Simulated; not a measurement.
# Angle-resolved view of monolayer MgCr2S4, part 2 of 4

How far below the vacuum do the levels of monolayer MgCr2S4 lie, and where along the normal do they sit?

DFT, LDA, plane-wave PAW, default files, scalar-relativistic.

So far. Step 2 (The crystal that the slab is cut from): This run is spin-polarised, with a net moment of 6.00 μB a cell.

## (3) Relaxing the atoms

System of this step: MgCr2S4. The cell holds 7 atoms: 4 S, 2 Cr and 1 Mg. Its edges and angles: a = 3.508 Å, b = 3.508 Å, c = 23.658 Å, α = 90.0°, β = 90.0°, γ = 120.0°. It derives from MgCr2S4. How the cell was made: sheets cut from a layered crystal; 1 sheet. Regions: L1, 1 atom (1 S); L2, 1 atom (1 Cr); L3, 1 atom (1 S); mid, 1 atom (1 Mg); rest, 3 atoms (2 S and 1 Cr). Vacuum lies along c.

Levels and vacuum steps follow bond lengths, so the atoms are relaxed first. A dispersion term is on. Its parameters are those fitted for PBE, a rough choice beside LDA, which binds strongly by itself.

Contents of input.yaml:

```yaml
crystal:
  lattice:
    - [3.50810816, 0.0, 0.0]
    - [-1.75405408, 3.038110786, 0.0]
    - [0.0, 0.0, 23.6581088513]
  atoms:
    - { symbol: S, position: [0.666666667, 0.333333333, 0.682983959] }
    - { symbol: Cr, position: [0.0, 0.0, 0.632588918], spin: 3.0 }
    - { symbol: S, position: [0.333333333, 0.666666667, 0.566942362] }
    - { symbol: Mg, position: [0.0, 0.0, 0.5] }
    - { symbol: S, position: [0.666666667, 0.333333333, 0.433057638] }
    - { symbol: Cr, position: [0.0, 0.0, 0.367411082], spin: 3.0 }
    - { symbol: S, position: [0.333333333, 0.666666667, 0.317016041] }
magnetization:
  spin_polarized: true
kpoints:
  mp_grid: { grid: [6, 6, 1] }
scf:
  occupations: { method: fermi_dirac, width: 0.02 }
  n_extra_bands: 8
hamiltonian:
  xc: lda
  pseudopotentials: { kind: paw }
  dispersion: d3bj
output:
  forces: true
  write_potential: true
  volumetric_format: []
relax:
  f_tol: 0.03
  max_steps: 45
```

Command:

```
> dft run input.yaml --threads 4 --pin off --max-ram 8192MiB --backend cpu --events-out ev --progress --plain --runs-dir out
```

Numbers of over 12 decimals in the logs are rounded to 6 here.

Log:

```text
Warning: the band count 39 (scf.n_extra_bands) hosts the net moment |M| = 6.0000 μB (N_el = 62) but caps the reachable moment at 2·n_bands − N_el = 16.0000 μB, below the 41 bands that the automatic rule leaves for it — a moment growing past the seed, or the majority channel's smearing tail, pins there with fewer empty majority states than that count leaves; raise or omit scf.n_extra_bands unless the cap is intended
Warning: the engine holds no damping parameters fitted to this dispersion correction and functional, so the run takes those fitted to pbe (hamiltonian.dispersion, under Limitations)
[...]
Crystal: 7 atoms, lattice volume = 252.149 Å³
Basis set: ecut = 420 eV, 4897 PW (Γ)
Bands: 39, of which v1, the nominal top of the filled ones, is band 31 counted from 1 (30 counted from 0)
Symmetry: 12 space group operations
[...]
k-points: 7 of 36
[...]
Starting moments: Σ|m| = 6 μB on 2 of 7 sites
[...]
SCF iter   1: F=—  HF=-12036.106502 eV  |F-HF|=—  |Δ(HF+E_count)|=         —  Δρ=4.11e-2 (↑4.11e-2 ↓3.61e-2)  dr2=1.74e1  dr2_m=2.30e-1  M=6.000 μB ∫|m|=6.180 μB  β_m=0.30  ethr=3.10e-3  ⟨swp⟩=10.4  Hψ=2725  notcnv=0
[...]
SCF iter  12: F=-12033.161545 eV  HF=-12033.161545 eV  |F-HF|=7.91e-9  |Δ(HF+E_count)|=   1.88e-8  Δρ=9.29e-7 (↑9.29e-7 ↓5.69e-7)  dr2=8.34e-9  dr2_m=8.99e-11  M=6.000 μB ∫|m|=6.567 μB  ethr=3.37e-10  ⟨swp⟩=7.9  Hψ=3516  notcnv=0
WARN: dispersion: an atom stands within reach of a switch of its C6 between two reference coordination numbers of its element: through that C6 alone, e_disp changes by 0.025 eV or more while the distances to its neighbours run over a stretch of 0.05 Å that contains this geometry (sites counted from 0 in the run's list of atoms or, in a supercell that it derives, in that cell's: here a list of 7) — site 1 (Cr): coordination number 6.405 (about 6.08 to 6.73 with every neighbour 0.05 Å farther or nearer), switch near 6.223 between the references 10.619 (weight 1.00) and 1.827 (weight 0.00), e_disp changing by some 0.21 eV; [rest of the remark cut]
SCF 1 converged in 12 iterations: F = -12033.161545 eV  dr2 = 8.34e-9
[...]
relax step   1: F+E_penalty+E_count = -12033.16154467 eV  Δ(F+E_penalty+E_count) = +0.000e0 eV  max|allowed force component| = 8.379e-1 eV/Å  Δτ_max = 0.0000 Å  (12 SCF iters, dr2 threshold 2.25e-5 eV, accepted)
[...]
Starting moments: Σ|m| = 6 μB on 2 of 7 sites; this step starts from the density that it was given
[...]
iter 1 solved again at ethr=2.78e-4 eV; its pass at ethr=3.10e-3 eV (dr2=1.73e-1 eV) is discarded
[...]
SCF iter   7: F=-12033.359936 eV  HF=-12033.359937 eV  |F-HF|=1.39e-6  |Δ(HF+E_count)|=   2.51e-6  Δρ=1.01e-5 (↑1.01e-5 ↓6.92e-6)  dr2=3.31e-6  dr2_m=1.82e-8  M=6.000 μB ∫|m|=6.454 μB  ethr=1.83e-8  ⟨swp⟩=9.8  Hψ=4354  notcnv=0
SCF 2 converged in 7 iterations: F = -12033.359936 eV  dr2 = 3.31e-6
relax step   2: F+E_penalty+E_count = -12033.35993588 eV  Δ(F+E_penalty+E_count) = -1.984e-1 eV  max|allowed force component| = 1.666e-1 eV/Å  Δτ_max = 0.1960 Å  (7 SCF iters, dr2 threshold 4.39e-5 eV, accepted)
SCF iter   1: F=—  HF=-12033.372960 eV  |F-HF|=—  |Δ(HF+E_count)|=         —  Δρ=5.33e-3 (↑5.33e-3 ↓2.40e-3)  dr2=3.62e-2  dr2_m=2.60e-2  M=6.000 μB ∫|m|=6.430 μB  β_m=0.30  ethr=4.95e-4  ⟨swp⟩=5.3  Hψ=1623  notcnv=0  defer=16
[...]
SCF iter   8: F=-12033.377325 eV  HF=-12033.377326 eV  |F-HF|=2.24e-7  |Δ(HF+E_count)|=   1.99e-7  Δρ=4.61e-6 (↑4.61e-6 ↓3.36e-6)  dr2=2.55e-7  dr2_m=1.17e-9  M=6.000 μB ∫|m|=6.422 μB  ethr=3.45e-10  ⟨swp⟩=7.6  Hψ=4001  notcnv=0
SCF 3 converged in 8 iterations: F = -12033.377325 eV  dr2 = 2.55e-7
relax step   3: F+E_penalty+E_count = -12033.37732547 eV  Δ(F+E_penalty+E_count) = -1.739e-2 eV  max|allowed force component| = 1.516e-2 eV/Å  Δτ_max = 0.0756 Å  (8 SCF iters, dr2 threshold 1.74e-6 eV, accepted)
[...]
SCF iter   2: F=-12033.377326 eV  HF=-12033.377326 eV  |F-HF|=1.62e-8  |Δ(HF+E_count)|=   2.16e-8  Δρ=1.21e-6 (↑8.47e-7 ↓1.21e-6)  dr2=2.57e-8  dr2_m=3.49e-10  M=6.000 μB ∫|m|=6.422 μB  ethr=4.49e-11  ⟨swp⟩=7.0  Hψ=3481  notcnv=0
SCF 4 converged in 2 iterations: F = -12033.377326 eV  dr2 = 2.57e-8
relax step   4: F+E_penalty+E_count = -12033.37732566 eV  Δ(F+E_penalty+E_count) = -1.863e-7 eV  max|allowed force component| = 1.520e-2 eV/Å  Δτ_max = 0.0000 Å  (2 SCF iters, accepted)
NSCF: frozen V_eff on 7 k-points
the band table was solved once a step of the walk had ended and its energy, with any forces and stress, was formed, with the checks that follow a solve (2692 applications of the Hamiltonian). They found nothing against the state; the energy, forces and stress were not computed again (output.eigenvalues in the input reference)
WARN: The output density's exchange-correlation potential varies sharply where the density is thin. Do not read a vacuum level from v_tot or v_xc, or from such a field of the output density. On a cell that repeats whose density bears no net charge and no dipole along the vacuum's axis use v_es (v_loc + v_h of the components); under efield.dipole_correction with no amplitude use v_es + v_field, which holds any externa [...]
an SCF from antiferromagnetic starting moments (0.00, -3.00, 0.00, 0.00, 0.00, 3.00, 0.00 Bohr magnetons, atom by atom) was not made, so that it is not known whether that order lies lower: the deck asks for what bars it, or types moments that do (magnetization.spin_polarized, in the input reference, names some of the keys), or the run goes by scf.lower_state_search: light, the default, which as a rule tries one only behind a close that has lost an order of both signs, or on which an open d or half-filled 4f shell of a PAW file has lost a moment that was set nearer to Hund's than to what is left; [rest of the remark cut]
SCF converged after 2 iterations
Magnetization: 6.0000 μB (34.0000 up, 28.0000 down)
Absolute magnetization: 6.4215 μB (∫|ρ↑−ρ↓|, with the PAW one-centre terms)
[...]
Per-site moments (μB) at R_I (Å): [(-0.042687, 0.954003), (2.566428, 0.954003), (0.029547, 1.023722), (0.00677394, 1.041334), (0.029547, 1.023722), (2.566428, 0.954003), (-0.042687, 0.954003)]
Free energy (F): -12033.377326 eV
[...]
Internal energy: -12033.377326 eV  (E = F + TS)
E sigma→0 (E₀):  -12033.377326 eV
Fermi energy:    1.330792 eV
[...]
--- Forces (eV/Å), atoms counted from 1 ---
  atom   1  S      0.00000000     0.00000000     0.01298194
  atom   2  Cr    -0.00000000     0.00000000    -0.01520222
  atom   3  S      0.00000000     0.00000000    -0.00101849
  atom   4  Mg     0.00000000    -0.00000000     0.00000000
  atom   5  S     -0.00000000    -0.00000000     0.00101849
  atom   6  Cr     0.00000000    -0.00000000     0.01520222
  atom   7  S      0.00000000    -0.00000000    -0.01298194
  max |Σ_I F_I| component: 6.94e-18 eV/Å
--- Band table (eV; the first three rows and the last of 14) ---
  k-point 0 ↑: bands = [... 27 lower, -0.4699, -0.2270, -0.2270, -0.0397, -0.0397, 0.6937, 0.7062, 3.2152, ... 4 higher]
  k-point 1 ↑: bands = [... 27 lower, -0.5963, -0.1682, 0.2123, 0.2170, 0.3556, 0.9383, 0.9964, 2.3533, ... 4 higher]
  k-point 2 ↑: bands = [... 27 lower, -1.2317, -0.0448, 0.0352, 0.2290, 0.3159, 0.5187, 0.7316, 1.9952, ... 4 higher]
  k-point 6 ↓: bands = [... 27 lower, -0.9662, 2.1948, 2.2243, 2.3201, 2.3201, 2.8753, 2.8753, 3.3766, ... 4 higher]
--- Relaxed structure (4 steps of the walk, 4 accepted, 0 SCFs on fresh bases) ---
  F+E_penalty+E_count = -12033.37732566 eV   max|allowed force component| = 1.520e-2 eV/Å
  atoms:
    - { symbol: S, position: [0.666667, 0.333333, 0.671504] }
    - { symbol: Cr, position: [-8.347948821840722e-18, -2.385128234811631e-18, 0.624312] }
    - { symbol: S, position: [0.333333, 0.666667, 0.563692] }
    - { symbol: Mg, position: [0, 0, 0.500000] }
    - { symbol: S, position: [0.666667, 0.333333, 0.436308] }
    - { symbol: Cr, position: [8.347948821840722e-18, 2.385128234811631e-18, 0.375688] }
    - { symbol: S, position: [0.333333, 0.666667, 0.328496] }
```

It took 8.8 s on 4 threads of Arm Neoverse V2, shared host; peak memory 0.65 GiB.

Relaxation path:

```tsv
step	energy less that of the first step (eV)	largest force component (eV/Å)
1	0.0000	0.8379
2	-0.1984	0.1666
3	-0.2158	0.0152
4	-0.2158	0.0152
```

The run keeps the 12 symmetry operations that it works with, so distortions that break them were not tested.

The atoms that moved most (Å):

```tsv
atom	dx	dy	dz	length
S1	0.000	0.000	-0.272	0.272
S7	0.000	0.000	0.272	0.272
Cr2	0.000	0.000	-0.196	0.196
Cr6	0.000	0.000	0.196	0.196
S3	0.000	0.000	-0.077	0.077
S5	0.000	0.000	0.077	0.077
```

This step gave:

- free energy: -12033.3773 eV
- Fermi energy: 1.331 eV
- gap by band count: 0.6547 eV
- absolute magnetization: 6.421 μB
- site moments: -0.04269, 2.566, 0.02955, 0.006774, 0.02955, 2.566, -0.04269 μB

The relaxation ends 31 meV an atom lower, with a largest force component of 0.015 eV/Å.

## (4) Bands by layer

The main run: bands along the zone's path, the projected DOS and the planar potential.

Contents of input.yaml:

```yaml
crystal:
  lattice:
    - [3.5081081601, 0.0, 0.0]
    - [-1.7540540801, 3.0381107859, 0.0]
    - [0.0, 0.0, 23.6581088513]
  atoms:
    - { symbol: S, position: [0.6666666667, 0.3333333333, 0.6715035001] }
    - { symbol: Cr, position: [0.0, 0.0, 0.6243124252], spin: 3.0 }
    - { symbol: S, position: [0.3333333333, 0.6666666667, 0.563692184] }
    - { symbol: Mg, position: [0.0, 0.0, 0.5] }
    - { symbol: S, position: [0.6666666667, 0.3333333333, 0.436307816] }
    - { symbol: Cr, position: [0.0, 0.0, 0.3756875748], spin: 3.0 }
    - { symbol: S, position: [0.3333333333, 0.6666666667, 0.3284964999] }
magnetization:
  spin_polarized: true
kpoints:
  mp_grid: { grid: [12, 12, 1] }
scf:
  occupations: { method: fermi_dirac, width: 0.02 }
  n_extra_bands: 8
hamiltonian:
  xc: lda
  pseudopotentials: { kind: paw }
output:
  forces: true
  write_potential: true
  volumetric_format: []
  efg: { contact_densities: true }
  dos:
    projected: true
    de: 0.05
    e_range: [-30, 12]
    method: { smearing: { sigma: 0.12, scheme: gaussian } }
  eigenstates:
    kpoints:
      - [0.33333333, 0.33333333, 0.0]
      - [0.31666667, 0.31666667, 0.0]
      - [0.3, 0.3, 0.0]
      - [0.28333333, 0.28333333, 0.0]
      - [0.26666667, 0.26666667, 0.0]
      - [0.25, 0.25, 0.0]
      # [... 40 more points ...]
      - [0.36666667, 0.26666667, 0.0]
      - [0.35, 0.3, 0.0]
    e_range: [-8.0, 6.0]
    unfold:
      supercell_matrix: [[1, 0, 0], [0, 1, 0], [0, 0, 1]]
      layers:
        axis: 3
        edges: [0.147941, 0.400234, 0.458391, 0.541609, 0.599766, 0.852059]
```

Log:

```text
[...]
Crystal: 7 atoms, lattice volume = 252.149 Å³
Basis set: ecut = 420 eV, 4897 PW (Γ)
Bands: 39, of which v1, the nominal top of the filled ones, is band 31 counted from 1 (30 counted from 0)
Symmetry: 12 space group operations
[...]
k-points: 19 of 144
[...]
Starting moments: Σ|m| = 6 μB on 2 of 7 sites
[...]
SCF iter   1: F=—  HF=-12034.628741 eV  |F-HF|=—  |Δ(HF+E_count)|=         —  Δρ=4.26e-2 (↑4.26e-2 ↓3.51e-2)  dr2=1.72e1  dr2_m=2.51e-1  M=5.999 μB ∫|m|=6.120 μB  β_m=0.30  ethr=3.10e-3  ⟨swp⟩=11.2  Hψ=7847  notcnv=0
[...]
SCF iter  13: F=-12031.181488 eV  HF=-12031.181488 eV  |F-HF|=3.64e-11  |Δ(HF+E_count)|=   2.34e-7  Δρ=3.74e-8 (↑3.74e-8 ↓3.11e-8)  dr2=3.52e-11  dr2_m=4.00e-13  M=6.000 μB ∫|m|=6.420 μB  ethr=1.00e-12  ⟨swp⟩=6.2  Hψ=8213  notcnv=0
SCF 1 converged in 13 iterations: F = -12031.181488 eV  dr2 = 3.52e-11
[...]
SCF converged after 13 iterations
Magnetization: 6.0000 μB (34.0000 up, 28.0000 down)
Absolute magnetization: 6.4195 μB (∫|ρ↑−ρ↓|, with the PAW one-centre terms)
[...]
Per-site moments (μB) at R_I (Å): [(-0.042552, 0.954003), (2.565751, 0.954003), (0.030443, 1.023722), (0.0066262, 1.041334), (0.030443, 1.023722), (2.565751, 0.954003), (-0.042552, 0.954003)]
Free energy (F): -12031.181488 eV
[...]
Internal energy: -12031.181488 eV  (E = F + TS)
E sigma→0 (E₀):  -12031.181488 eV
Fermi energy:    1.331120 eV
[...]
--- Forces (eV/Å), atoms counted from 1 ---
  atom   1  S      0.00000000    -0.00000000     0.13633335
  atom   2  Cr     0.00000000    -0.00000000     0.06620331
  atom   3  S      0.00000000    -0.00000000     0.05218570
  atom   4  Mg     0.00000000    -0.00000000     0.00000000
  atom   5  S     -0.00000000     0.00000000    -0.05218570
  atom   6  Cr    -0.00000000     0.00000000    -0.06620331
  atom   7  S     -0.00000000     0.00000000    -0.13633335
  max |Σ_I F_I| component: 2.78e-17 eV/Å
[...]
atom   1  S  V_zz =    -3.983938   η = 0.0000   by run symmetry: allowed
[...]
atom   2  Cr V_zz =    -0.304098   η = 0.0000   by run symmetry: allowed
[...]
atom   3  S  V_zz =    -0.011494   η = 0.0000   by run symmetry: allowed
[...]
atom   4  Mg V_zz =    -0.464770   η = 0.0000   by run symmetry: allowed
[...]
atom   5  S  V_zz =    -0.011494   η = 0.0000   by run symmetry: allowed
[...]
atom   6  Cr V_zz =    -0.304098   η = 0.0000   by run symmetry: allowed
[...]
atom   7  S  V_zz =    -3.983938   η = 0.0000   by run symmetry: allowed
[...]
--- Band table (eV; the first three rows and the last of 38) ---
  k-point 0 ↑: bands = [... 27 lower, -0.4719, -0.2282, -0.2282, -0.0417, -0.0417, 0.6943, 0.7068, 3.2150, ... 4 higher]
  k-point 1 ↑: bands = [... 27 lower, -0.4726, -0.1369, -0.0055, 0.0000, 0.1439, 0.8518, 0.8862, 2.8590, ... 4 higher]
  k-point 2 ↑: bands = [... 27 lower, -0.5967, -0.1678, 0.2115, 0.2165, 0.3547, 0.9387, 0.9967, 2.3534, ... 4 higher]
  k-point 18 ↓: bands = [... 27 lower, -0.9670, 2.1945, 2.2241, 2.3201, 2.3201, 2.8751, 2.8751, 3.3765, ... 4 higher]
```

The job ended after 17 s (4 threads; peak memory 0.8 GiB).

This step gave:

- free energy: -12031.1815 eV
- gap by band count: 0.6539 eV
- absolute magnetization: 6.419 μB
- site moments: -0.04255, 2.566, 0.03044, 0.006626, 0.03044, 2.566, -0.04255 μB
- share of occupied states in no projected shell: 0.0121 of the occupied states in the window
- DOS at the Fermi level: 0.0019 states/eV/cell

A(k,E), total, spin up over k along the path and E. Zero: Fermi level.

Ten even steps from '_' (0.1 eV⁻¹) to '@' (7.3 eV⁻¹), each cell a mean:
```
____________________________________________________________
____________________________________________________________
__________________..--++**++--::..__________________________
::::::::::::::::====++--::--====------==========--::::::::::
::::::----==++++==--..______..::----------::------====--::::
----------::::....______________....::::::......::::::------
......______........__________......__________________......
----------============------==========--::..........::------
++++++++**++++++++++==--------++++******############**++++++
++++++==============**%%@@%%**++------====++++++++++++++++++
....______....::::::==%%@@%%++--::::....________________....
........::----::--==**--..::++++==----::::..................
----==----::::====++--::....--==--==++++****++++====--------
::--======----::--::............--......::====++**++====--::
++==--------==++--::::::::::::::--**++++++++============++++
::::::::==++++====++**********++==------------------::::::::
----======--==++++--::......::--++==--::..........::====----
::------------..____..........____..----::::::::------==--::
++----::::::________________________..::..........____..--++
------::::............................::--::______....::----
__________________________________________::--------::..____
____________________________________________________________
```
Columns: k along the path (Å⁻¹) from 0 to 2.83; rows upwards: E (eV) from -7.7 to 3.24.

A(k,E), total, spin dn over k along the path and E. Zero: Fermi level.

Ten even steps from '_' (0.07 eV⁻¹) to '@' (6.33 eV⁻¹), each cell a mean:
```
--::::........__..--++##%%##++----::::----======--::::::::--
----======++**####**++::..::==++++++****==============------
++++==++++++====--::..______..::--------------------====++++
++**********++======--::..::--========++****##########****++
%%####************====++++++==++++**++++====----====**####%%
::----------====++**##%%%%%%##**++==========----======----::
____________________..............................__________
____________________________________________________________
__________________..............____________________________
____________..::::--++%%@@%%++--::::..______________________
......::--====--==++++==::--++++++++==--::..________........
----------::--==--++==::..::==++::--++**********++======----
....::======::..==::....::....::==::..::--==********==::....
####**==----++##++==++**####++==++####****++========++######
--::::::--++++----==++--::--++++::::--============--::::::--
::::::====----==++--..........::++==--............::==::::::
--==++==----==--..................--------::::::::--==**++--
==----------..______________________::::::::::::::::::::--==
++==------::......______________......::::..__________::--++
..::::......__........::::::::..........::--::::::------::::
____________________________________________::::::::..______
____________________________________________________________
```
Columns: k along the path (Å⁻¹) from 0 to 2.83; rows upwards: E (eV) from -7.7 to 3.24.

A(k,E), top over k along the path and E. Zero: Fermi level.

Ten even steps from '0' (0.04 eV⁻¹) to '9' (3.54 eV⁻¹), each cell a mean:
```
221111001235654322122332211122
223333455542123444443222333222
443333332235653333222222223344
666666556774346666678899977666
887778998643334677766555677888
555555444566666545544444455555
111111111111111111111111111111
333333443333333333332111112333
555555444432323445566777765555
555444454579997544444455555555
222223344557776554332111111222
444444554663235644566555544444
445665445432222444456788876544
777655555334543355444555667877
554445553443334435665544444455
322344545555555554333222222222
444433333322222333332221223444
222222110001110001122233333322
211111000000000000011111100112
000000011111111111111100011110
000000000000000000000011110000
000000000000000000000000000000
```
Columns: k along the path (Å⁻¹) from 0 to 2.83; rows upwards: E (eV) from -7.7 to 3.24.

(Part 2 of 4 ends here.)

[Logs are printed without paths, hosts, clocks, repeated set-up lines and the standing remarks that a program may print on its own settings, such as how far it seeks lower states.]

[Hosts, paths, dates, database ids (printed as entryN), source tags and the programs' standing remarks are cut or masked in the printed files.]

[Maps of the electrostatic potential energy from the program leave out the sawtooth potential of an applied field or a dipole correction, so their vacuum need not be flat; work functions include it.]
